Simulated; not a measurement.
# K_Cd (+1) in a 72-atom cell of CdS (P6_3mc), part 2 of 2

How does the lattice of CdS (P6_3mc) respond to K_Cd at charge +1, and which states lie at the filling edge? The model is a cell of 72 host atoms with 1 Cd taken out and 1 K put in.

Plane-wave PAW DFT, r2SCAN; relaxation and single points of a defect supercell at fixed charge in a uniform background.

So far: The starting structure; Relaxing the atoms, r2SCAN.

### 3. Levels and charges at this geometry

Level of this step: plane-wave PAW DFT, r2SCAN; single point of a charged defect supercell on the structure relaxed with r2SCAN; PAW set soft_1.

Defect states can disperse in a cell of this size, so the energy is taken again at a 2×2×2 shifted mesh, on the relaxed structure. This run also reports how far each state near the gap is spread, and the spin density at the nuclei.

The sampling is now a 2×2×2 shifted mesh.

File qp1_M2.point/input.yaml:

```yaml
crystal:
  checkpoint: "../qp1_M2.relax.run"
  host: checkpoint
total_charge: 1
basis:
  ecutwfc: 500
  xc_grid: 2
hamiltonian:
  xc: r2scan
  pseudopotentials: { kind: paw, paw: { folder: soft_1 } }
kpoints:
  mp_grid: { grid: [2, 2, 2], shift: [0.5, 0.5, 0.5] }
magnetization:
  spin_polarized: true
  initial_magnetization: 2
  spin_locking: { lock_magnetization: hard }
scf:
  occupations: { method: fermi_dirac, width: 0.01 }
  max_iter: 60
output:
  forces: true
  eigenvalues: true
  charged_corrections:
    epsilon: [6.29, 6.29, 6.38]
    static_epsilon: [9.82, 9.82, 10.49]
    defect_position: [0.444444, 0.555556, 0.500053]
  eigenstates: { localisation: true }
  populations: true
  efg: {}
  band_densities: [{ bands: [v1, v1] }, { bands: [c1, c1] }]
  write_density: true
  write_potential: true
  volumetric_format: npy
checkpoint:
  read: "../qp1_M2.relax.run"
  write: "../qp1_M2.point.run"
  compress: false
  write_wavefunctions: false
  write_every: 100000
```

Started as:

```bash
dft run input.yaml --threads 10 --pin off --max-ram 37683MiB --backend cuda --events-out ev --progress --plain --runs-dir out
```

Numbers of over 12 decimals in the logs are rounded to 6 here.

The program printed:

```text
[...]
crystal.checkpoint: the structure is that of <dir>, a `relax` run, at its step 11: its result, under r2scan at a charge of 1 e; 72 atoms read, 0 with a starting moment; crystal.structure_sha256 for this input is
Cd: output.efg is read without spin–orbit coupling, which moves field gradients at and beside such atoms by some per cent and up to a factor of two; PAW files take it under magnetization.noncollinear and magnetization.spin_orbit
[...]
GPU FFT provider: cuFFT
GPU libraries: cuBLAS 13.8.2, cuFFT 12.4.0, cuSOLVER 12.3.4
Crystal: 72 atoms, lattice volume = 1829.072 Å³
Basis set: ecut = 500 eV, 46549 PW (Γ), exchange–correlation on 192×192×200 points (8 copies of the dense FFT grid, shifted against one another)
Bands: 556, of which v1, the nominal top of the filled ones, is band 462 counted from 1 (461 counted from 0)
Symmetry: 1 space group operations
[...]
k-points: 4 of 8 (time reversal used)
[...]
Stability of the state it starts from, as read at its close in the collinear treatment: not read, because the mixer in use, unlike msr1, does not test its closes by its own steps (another_mixer); its run was given moments
Starting moments: Σ|m| = 2 μB on 72 of 72 sites; this step starts from the density that it was given
[...]
GPU buffer pool allocated for 921600 grid points (all kernels)
[...]
SCF iter   1: F=—  HF=-323603.387699 eV  |F-HF|=—  |Δ(HF+E_count)|=         —  Δρ=1.03e-3 (↑3.55e-4 ↓1.03e-3)  dr2=6.30e-2  dr2_τ=3.13e-4  dr2_m=5.06e-3  M=2.000 μB ∫|m|=2.265 μB  β_m=1.20  ethr=7.37e-6  ⟨swp⟩=9.4  Hψ=29172  notcnv=0
[...]
spin=Collinear: Kerker preconditioning applied to the charge; magnetization (m = ρ↑ − ρ↓) channel mixes plain (no charge-response kernel on spin).
SCF iter   2: F=—  HF=-323603.393480 eV  |F-HF|=—  |Δ(HF+E_count)|=   5.78e-3  Δρ=8.33e-4 (↑4.01e-4 ↓8.33e-4)  dr2=1.04e-1  dr2_τ=9.26e-5  dr2_m=1.12e-3  M=2.000 μB ∫|m|=2.264 μB  β_m=1.20  ethr=6.81e-6  ⟨swp⟩=2.9  Hψ=7828  notcnv=0  defer=176  κ⁻¹=1.0e0(r=1)
[...]
SCF iter  26: F=-323603.397422 eV  HF=-323603.397422 eV  |F-HF|=6.76e-8  |Δ(HF+E_count)|=   6.29e-9  Δρ=6.71e-7 (↑4.56e-7 ↓6.71e-7)  dr2=7.77e-8  dr2_τ=1.37e-10  dr2_m=8.68e-10  M=2.000 μB ∫|m|=2.268 μB  ethr=1.08e-11  ⟨swp⟩=7.2  Hψ=23110  notcnv=0
SCF 1 converged in 26 iterations: F = -323603.397422 eV  dr2 = 7.77e-8
[...]
this state was not tested for a lower state beside it, because the mixer in use, unlike msr1, does not test its closes by its own steps (another_mixer; see scf.mixing.algorithm and scf.lower_state_search)
SCF converged after 26 iterations
Magnetization: 2.0000 μB (463.0000 up, 461.0000 down)
Absolute magnetization: 2.2701 μB (∫|ρ↑−ρ↓|, with the PAW one-centre terms)
[...]
Per-site moments (μB) at R_I (Å): [(0.00159518, 1.045005), (0.00201451, 1.043576), (0.021061, 1.047342), [... 69 left out ...]
Free energy (F): -323603.397422 eV
[...]
Internal energy: -323603.391087 eV  (E = F + TS)
E sigma→0 (E₀):  -323603.394254 eV
Entropy (-TS):   -0.006335 eV (-0.088 meV/atom)
Fermi energy:    6.106889 (↑ 7.323227, ↓ 6.088270) eV
[...]
--- Forces (eV/Å), atoms counted from 1 ---
  atom   1  Cd    -0.00197811     0.01019425     0.01711685
  atom   2  Cd     0.01694855     0.00429586     0.01954965
  [... 8 atoms left out ...]
  atom  11  S      0.00770999    -0.00047160    -0.00103748
  [... 1 atom left out ...]
  atom  13  Cd     0.03980650     0.04005068     0.02336644
  [... 21 atoms left out ...]
  atom  35  S     -0.00067210    -0.01564097    -0.02575211
  atom  36  S     -0.00056767    -0.00868303    -0.00499027
  atom  37  Cd    -0.06586811     0.03725478     0.02457005
  atom  38  K      0.00403090     0.02816634     0.01439095
  [... 1 atom left out ...]
  atom  40  S      0.00523465    -0.02792365    -0.02575494
  [... 2 atoms left out ...]
  atom  43  S      0.01620310    -0.00233601    -0.01541190
  [... 2 atoms left out ...]
  atom  46  Cd     0.04050111     0.00728898    -0.01229377
  [... 23 atoms left out ...]
  atom  70  Cd    -0.02440350    -0.02506667    -0.00756772
  [... 2 atoms left out ...]
  max |Σ_I F_I| component: 2.69e-2 eV/Å
--- PAW observables at the nuclei: V_zz in 10²¹ V/m², potentials from the cell's mean, atoms counted from 1 ---
  [... 20 lines on atoms farther from the defect left out ...]
  atom  11  S  V_zz =    -3.328905   η = 0.5840   by run symmetry: allowed
            electrostatic potential = -1632.946227 V   contact ρ = 19868.378378 e/Å³   contact ρ_s (e/Å³): all electrons +0.540748, valence +0.482862
  [... 2 lines on atoms farther from the defect left out ...]
  atom  13  Cd V_zz =    -3.106208   η = 0.3320   by run symmetry: allowed
[...]
atom  35  S  V_zz =    -3.170077   η = 0.3939   by run symmetry: allowed
[...]
atom  36  S  V_zz =    -1.427522   η = 0.5723   by run symmetry: allowed
[...]
atom  37  Cd V_zz =    -2.964802   η = 0.2074   by run symmetry: allowed
[...]
atom  38  K  V_zz =    -0.610451   η = 0.9137   by run symmetry: allowed
[...]
atom  40  S  V_zz =    -6.686164   η = 0.0705   by run symmetry: allowed
[...]
atom  43  S  V_zz =    -3.534771   η = 0.0852   by run symmetry: allowed
[...]
atom  46  Cd V_zz =    -2.927056   η = 0.8732   by run symmetry: allowed
[...]
atom  70  Cd V_zz =    -3.143359   η = 0.5733   by run symmetry: allowed
[...]
F Makov-Payne    = n/a  (the rows are of the electrons' constant alone; dft place-levels tells what screens the charge)
[...]
--- Band table (eV; the first three rows and the last of 8) ---
[...]
[... further k-points left out ...]
--- Löwdin populations: 72 sites ---
  site symbol       q [e]    m [muB]
     0     Cd     18.6942     0.0001
     1     Cd     18.6950     0.0002
  [... 8 atoms left out ...]
    10      S      7.0010     0.3026
  [... 1 atom left out ...]
    12     Cd     18.6945     0.0005
  [... 21 atoms left out ...]
    34      S      7.0046     0.2953
    35      S      7.0677     0.0679
    36     Cd     18.6939     0.0005
    37      K      8.3321     0.0006
  [... 1 atom left out ...]
    39      S      7.0827     0.0891
  [... 2 atoms left out ...]
    42      S      7.0346     0.2142
  [... 2 atoms left out ...]
    45     Cd     18.6883     0.0008
  [... 23 atoms left out ...]
    69     Cd     18.6888     0.0007
  [... 2 atoms left out ...]
  spilling = 0.006937 (of n_electrons = 924.000000)
--- Band densities, each state counted as filled ---
  window                                       electrons  max residual (eV)  cut levels
  bands: [v1, v1]                    1.000000 + 1.000000             5.2e-5           0
  bands: [c1, c1]                    1.000000 + 1.000000             6.4e-5           0
```

Wall time 36 s (1 × NVIDIA H100 80GB HBM3 with 10 threads of AMD EPYC 7R13 (Zen 3), shared host); peak memory 6 GiB.

In the SCF lines HF is the Harris–Foulkes energy and dr2 the Hartree energy of the density residual, in eV; the loop may stop once dr2 is under the threshold and the program's other checks hold. Hψ counts applications of the Hamiltonian.

Under r2SCAN at a 2×2×2 shifted mesh the largest force component on this structure is 0.07 eV/Å.

States next to the filling edge at the first k-point, on the run's own zero (eigenstates.tsv). The participation number counts the atoms that a state is spread over, of 72; bands count from 0.

| spin | band | energy (eV) | occupation | participation | largest share on | share |
| --- | --- | --- | --- | --- | --- | --- |
| down | 455 | 5.810 | 1.00 | 44.6 | S16 | 0.05 |
| down | 456 | 5.852 | 1.00 | 39.2 | S35 | 0.05 |
| down | 457 | 5.868 | 1.00 | 36.1 | S43 | 0.05 |
| down | 458 | 5.895 | 1.00 | 28.5 | S43 | 0.11 |
| down | 459 | 5.953 | 1.00 | 22.4 | S11 | 0.16 |
| down | 460 | 6.013 | 1.00 | 46.1 | S43 | 0.04 |
| down | 461 | 6.099 | 0.26 | 18.1 | S43 | 0.15 |
| down | 462 | 6.257 | 0.00 | 8.4 | S35 | 0.25 |
| down | 463 | 8.992 | 0.00 | 70.6 | Cd22 | 0.02 |
| down | 464 | 9.552 | 0.00 | 58.8 | Cd22 | 0.03 |
| down | 465 | 9.592 | 0.00 | 57.6 | Cd34 | 0.04 |
| up | 457 | 5.799 | 1.00 | 41.6 | S35 | 0.05 |
| up | 458 | 5.817 | 1.00 | 44.4 | S12 | 0.04 |
| up | 459 | 5.844 | 1.00 | 36.7 | S40 | 0.06 |
| up | 460 | 5.870 | 1.00 | 38.9 | S40 | 0.08 |
| up | 461 | 5.991 | 1.00 | 41.2 | S40 | 0.08 |
| up | 462 | 6.018 | 1.00 | 50.0 | S40 | 0.03 |
| up | 463 | 8.969 | 0.00 | 70.6 | Cd6 | 0.02 |
| up | 464 | 9.531 | 0.00 | 58.7 | Cd22 | 0.03 |
| up | 465 | 9.566 | 0.00 | 57.7 | Cd34 | 0.04 |
| up | 466 | 9.806 | 0.00 | 68.8 | Cd1 | 0.02 |
| up | 467 | 10.105 | 0.00 | 60.2 | Cd49 | 0.03 |

Löwdin populations of the atoms near the centre, and their excess over far atoms of the same element, which can also hold differences between inequivalent host sites (the log counts sites from 0):

| atom | distance from the centre (Å) | electrons | excess |
| --- | --- | --- | --- |
| K38 | 0.36 | 8.332 | - |
| S40 | 2.71 | 7.083 | -0.006 |
| S43 | 2.80 | 7.035 | -0.054 |
| S35 | 3.08 | 7.005 | -0.084 |
| S11 | 3.14 | 7.001 | -0.088 |
| S36 | 4.12 | 7.068 | -0.021 |
| Cd70 | 4.15 | 18.689 | -0.006 |
| Cd46 | 4.17 | 18.688 | -0.007 |

The largest moments in the atoms' spheres: S11 0.21, S35 0.20, S43 0.15, S59 0.14, S27 0.08, S51 0.07 μB.

Contact couplings A = (2/3) μ0 ge μB gN μN ρs / (2S h), for each element's most abundant magnetic isotope:

| atom | isotope | distance from the centre (Å) | contact spin density (e/Å³) | A (MHz) |
| --- | --- | --- | --- | --- |
| Cd62 | 111Cd | 4.23 | -0.886 | 62.5 |
| Cd14 | 111Cd | 4.25 | -0.850 | 59.9 |
| Cd30 | 111Cd | 4.24 | -0.700 | 49.4 |
| Cd46 | 111Cd | 4.17 | -0.674 | 47.6 |
| Cd6 | 111Cd | 4.25 | -0.661 | 46.6 |
| Cd70 | 111Cd | 4.15 | -0.653 | 46.1 |
| Cd33 | 111Cd | 4.29 | -0.561 | 39.5 |
| Cd9 | 111Cd | 4.30 | -0.551 | 38.9 |
| Cd54 | 111Cd | 7.21 | -0.545 | 38.4 |
| Cd41 | 111Cd | 4.20 | -0.522 | 36.8 |

Spin density in the ac plane at fractional y = 0.556, through the centre, with atoms of Cd and S and K within 0.45 Å of it.

Ten even steps from '0' (-0.13 × 1e-2 e/Å³) to '9' (2.48 × 1e-2 e/Å³), each cell a mean:
```
00011000000000011000000000111000000
00000000001000000000000000000000000
00000000000000000000000000000000000
00000000000000000000000000000000000
00000000000000121100000000000000000
00001100000002588410000001110000000
00111210000002466410000012211100000
01210110000002566310000001101210000
00111000000012698410000000111100000
00000000000001122100000000000000000
00000000000000000000000000000000000
00354100000001312200000001345200000
00122000011101424300111000122100000
10000000122100111001222100000011101
10000000011100000001111000000001000
00000000000000000000000000000000000
00000000000000000000000000000000000
00011100000001222110000000111000000
01222210000013523531000012222210000
12311321000014523531000013212310000
01221210000012222210000011222210000
00000000000000000000000000000000000
00000000000000000000000000000000000
00011000000000111100000000111000000
```
Columns run along a (12.5 Å), rows up along c (13.5 Å). Atoms in or near the plane, at fractional coordinates: Cd at (0.11, 0.00), S at (0.11, 0.18), Cd at (0.11, 0.51), S at (0.11, 0.69), Cd at (0.44, 0.00), S at (0.44, 0.20), K at (0.43, 0.48), S at (0.45, 0.70), Cd at (0.78, 0.00), S at (0.78, 0.19), Cd at (0.79, 0.51), S at (0.78, 0.69).

Valence density in the ac plane at fractional y = 0.556, through the centre, with atoms of Cd and S and K within 0.45 Å of it. It is the smooth field of the valence electrons, not physical close to the nuclei.

Ten steps, logarithmic in the rise over the least value, from '0' (0 e/Å³) to '9' (21 e/Å³), each cell a mean:
```
13689731111113688521111125898521111
11244211111111233111111111343211111
00000000000000000000000000000000010
00000000000000000000000000000000000
00000000000000011000000000000000000
11222211111111233211111111222111111
12333331111113333321111123333321111
12332331000013333321000123323321000
01233321000001233210000012333210000
01122110000000111000000001222100000
02566420000000122100000012566310000
14799731000002455410000015899621000
13688521000013566420000114787521111
11233111000002344210000111232111111
00000000000000010000000000000000010
00000000000000000000000000000000000
00000000000000000000000000000000000
11122110010011222210011011222111111
12333321111113333321111123333321111
13322331000013323321000123323321000
12333321000012333210000012333210000
01122110000001122100000001222100000
01355310000002566410000012455210000
13799741000014899731000125898521000
```
Columns run along a (12.5 Å), rows up along c (13.5 Å). Atoms in or near the plane, at fractional coordinates: Cd at (0.11, 0.00), S at (0.11, 0.18), Cd at (0.11, 0.51), S at (0.11, 0.69), Cd at (0.44, 0.00), S at (0.44, 0.20), K at (0.43, 0.48), S at (0.45, 0.70), Cd at (0.78, 0.00), S at (0.78, 0.19), Cd at (0.79, 0.51), S at (0.78, 0.69).

Electrostatic potential energy in the ac plane at fractional y = 0.556, through the centre, with atoms of Cd and S and K within 0.45 Å of it. With pseudopotentials it is smooth inside the atoms' cores, unlike the true potential.

Ten even steps from '0' (-32 eV) to '9' (11 eV), each cell a mean:
```
86321358999985322479999974212479999
98755689999998766899999997656799999
99999999999999999999999999999999999
99999999999999999999999999999999999
99999999999999999999999999999999999
99877899988899756899888999877999888
98300169988996100279988985100489989
97101059999996100279999983010389999
99643589999999755899999997434799999
99877899999999999999999999878899999
97433579999999877899999986434589999
85211358999986201489999984201369999
86322469999985000279999985322479999
98766899999997534689999998767899999
99999999999999988999999999999999999
99999999999999999999999999999999999
99999999999999999999999999999999999
99988999988999866899988999888999888
98310379989996100279988996201589889
96101069999996000279999984010289999
98522589999998644799999997323699999
99888899999999888899999999888999999
98644589999997434589999997545689999
85311258999984201368999974212379999
```
Columns run along a (12.5 Å; values clipped at the 3rd and 97th percentile), rows up along c (13.5 Å). Atoms in or near the plane, at fractional coordinates: Cd at (0.11, 0.00), S at (0.11, 0.18), Cd at (0.11, 0.51), S at (0.11, 0.69), Cd at (0.44, 0.00), S at (0.44, 0.20), K at (0.43, 0.48), S at (0.45, 0.70), Cd at (0.78, 0.00), S at (0.78, 0.19), Cd at (0.79, 0.51), S at (0.78, 0.69).

From the caveats of place-levels on the r2SCAN run of this state at a 2×2×2 shifted mesh, each cut to its opening words:

- charge +1 (2 μB): it parts from the run at its places by a charge that spreads by about 3 Å along one vector (1.9 Å or more is wide), by its potential at epsilon [6.29, 6.29, [...]
- charge +1 (2 μB): a band-filling correction moves a carrier to the host's band edge, which changes its energy by -0.165 eV
- charge +1 (2 μB): its displacements don't fall off away from the defect: farther atoms stand 0.038 Å off the host's places
- charge +1 (2 μB): its moments are held at its close (magnetization.spin_locking), by a field of 0.019 eV a Bohr magneton, and its energy and levels are of the state that this [...]
- charge +1 (2 μB): flagged: stability check not made

### 4. What came out

```json
{
 "charge": "+1",
 "total moment": "2.00 μB, locked in the input",
 "energy gained in the first finished relaxation of this state as set up": "2.07 eV, from the randomly displaced start",
 "largest displacement from the ideal sites": "0.60 Å",
 "neighbours of K38": "S 2.93, S 2.93, S 2.95, S 2.99, S 3.85, Cd 4.00, Cd 4.03, Cd 4.04 Å",
 "move of K38 off its site": "0.36 Å",
 "states at the filling edge": "filled in part",
 "largest moment in an atom's sphere": "0.21 μB on S11; 1 other comes within a tenth of that"
}
```

What this shows: At charge +1 the cell relaxes by 2.07 eV from its start (a figure that depends in part on that start) in its first finished relaxation; after the last one (r2SCAN) atoms stand up to 0.60 Å from the ideal sites. place-levels (r2SCAN) holds charge +1 at 2 μB (lowest) and 0 μB (0.01 eV over the lowest), and puts (+1/0) at 0.00 eV (with band filling) above the valence top, with a gap of 1.63 eV. The energy fell by 2.072 eV from the randomly displaced start; against the sites as typed, S11 ends farthest off, by 0.60 Å, once the mean shift is taken out. Against a neutral run at the same places, place-levels reads the difference in charge as wide (3.00 Å where it is widest against the cell, wide from 1.87 Å); the carrier so read can be that of either run. Under r2SCAN at a 2×2×2 shifted mesh, some levels at the filling edge are filled in part, under a smearing of 0.01 eV. Under r2SCAN at a 2×2×2 shifted mesh, the place-levels run that reads this state adds a band-filling term of -0.16 eV, which it does where it finds carriers beyond a band edge of the host. Under r2SCAN the spin or a carrier reads as spread out; as far as it is, those hyperfine couplings shrink as the cell grows and aren't those of a centre alone. What this leaves open: r2SCAN makes the gap too small and tends to spread out bound carriers; spin–orbit coupling, which can matter with heavy atoms, is left out.

[Logs are printed without paths, hosts, clocks, repeated set-up lines and the standing remarks that a program may print on its own settings, such as how far it seeks lower states.]

[Hosts, paths, dates, database ids (printed as entryN), source tags and the programs' standing remarks are cut or masked in the printed files.]

[A defect's name tells the site on which it was built; relaxed atoms can leave that site.]

[For some hosts the program warned that the k-mesh of the response run may be too coarse for force constants and the static dielectric constant; such warnings are not shown here.]
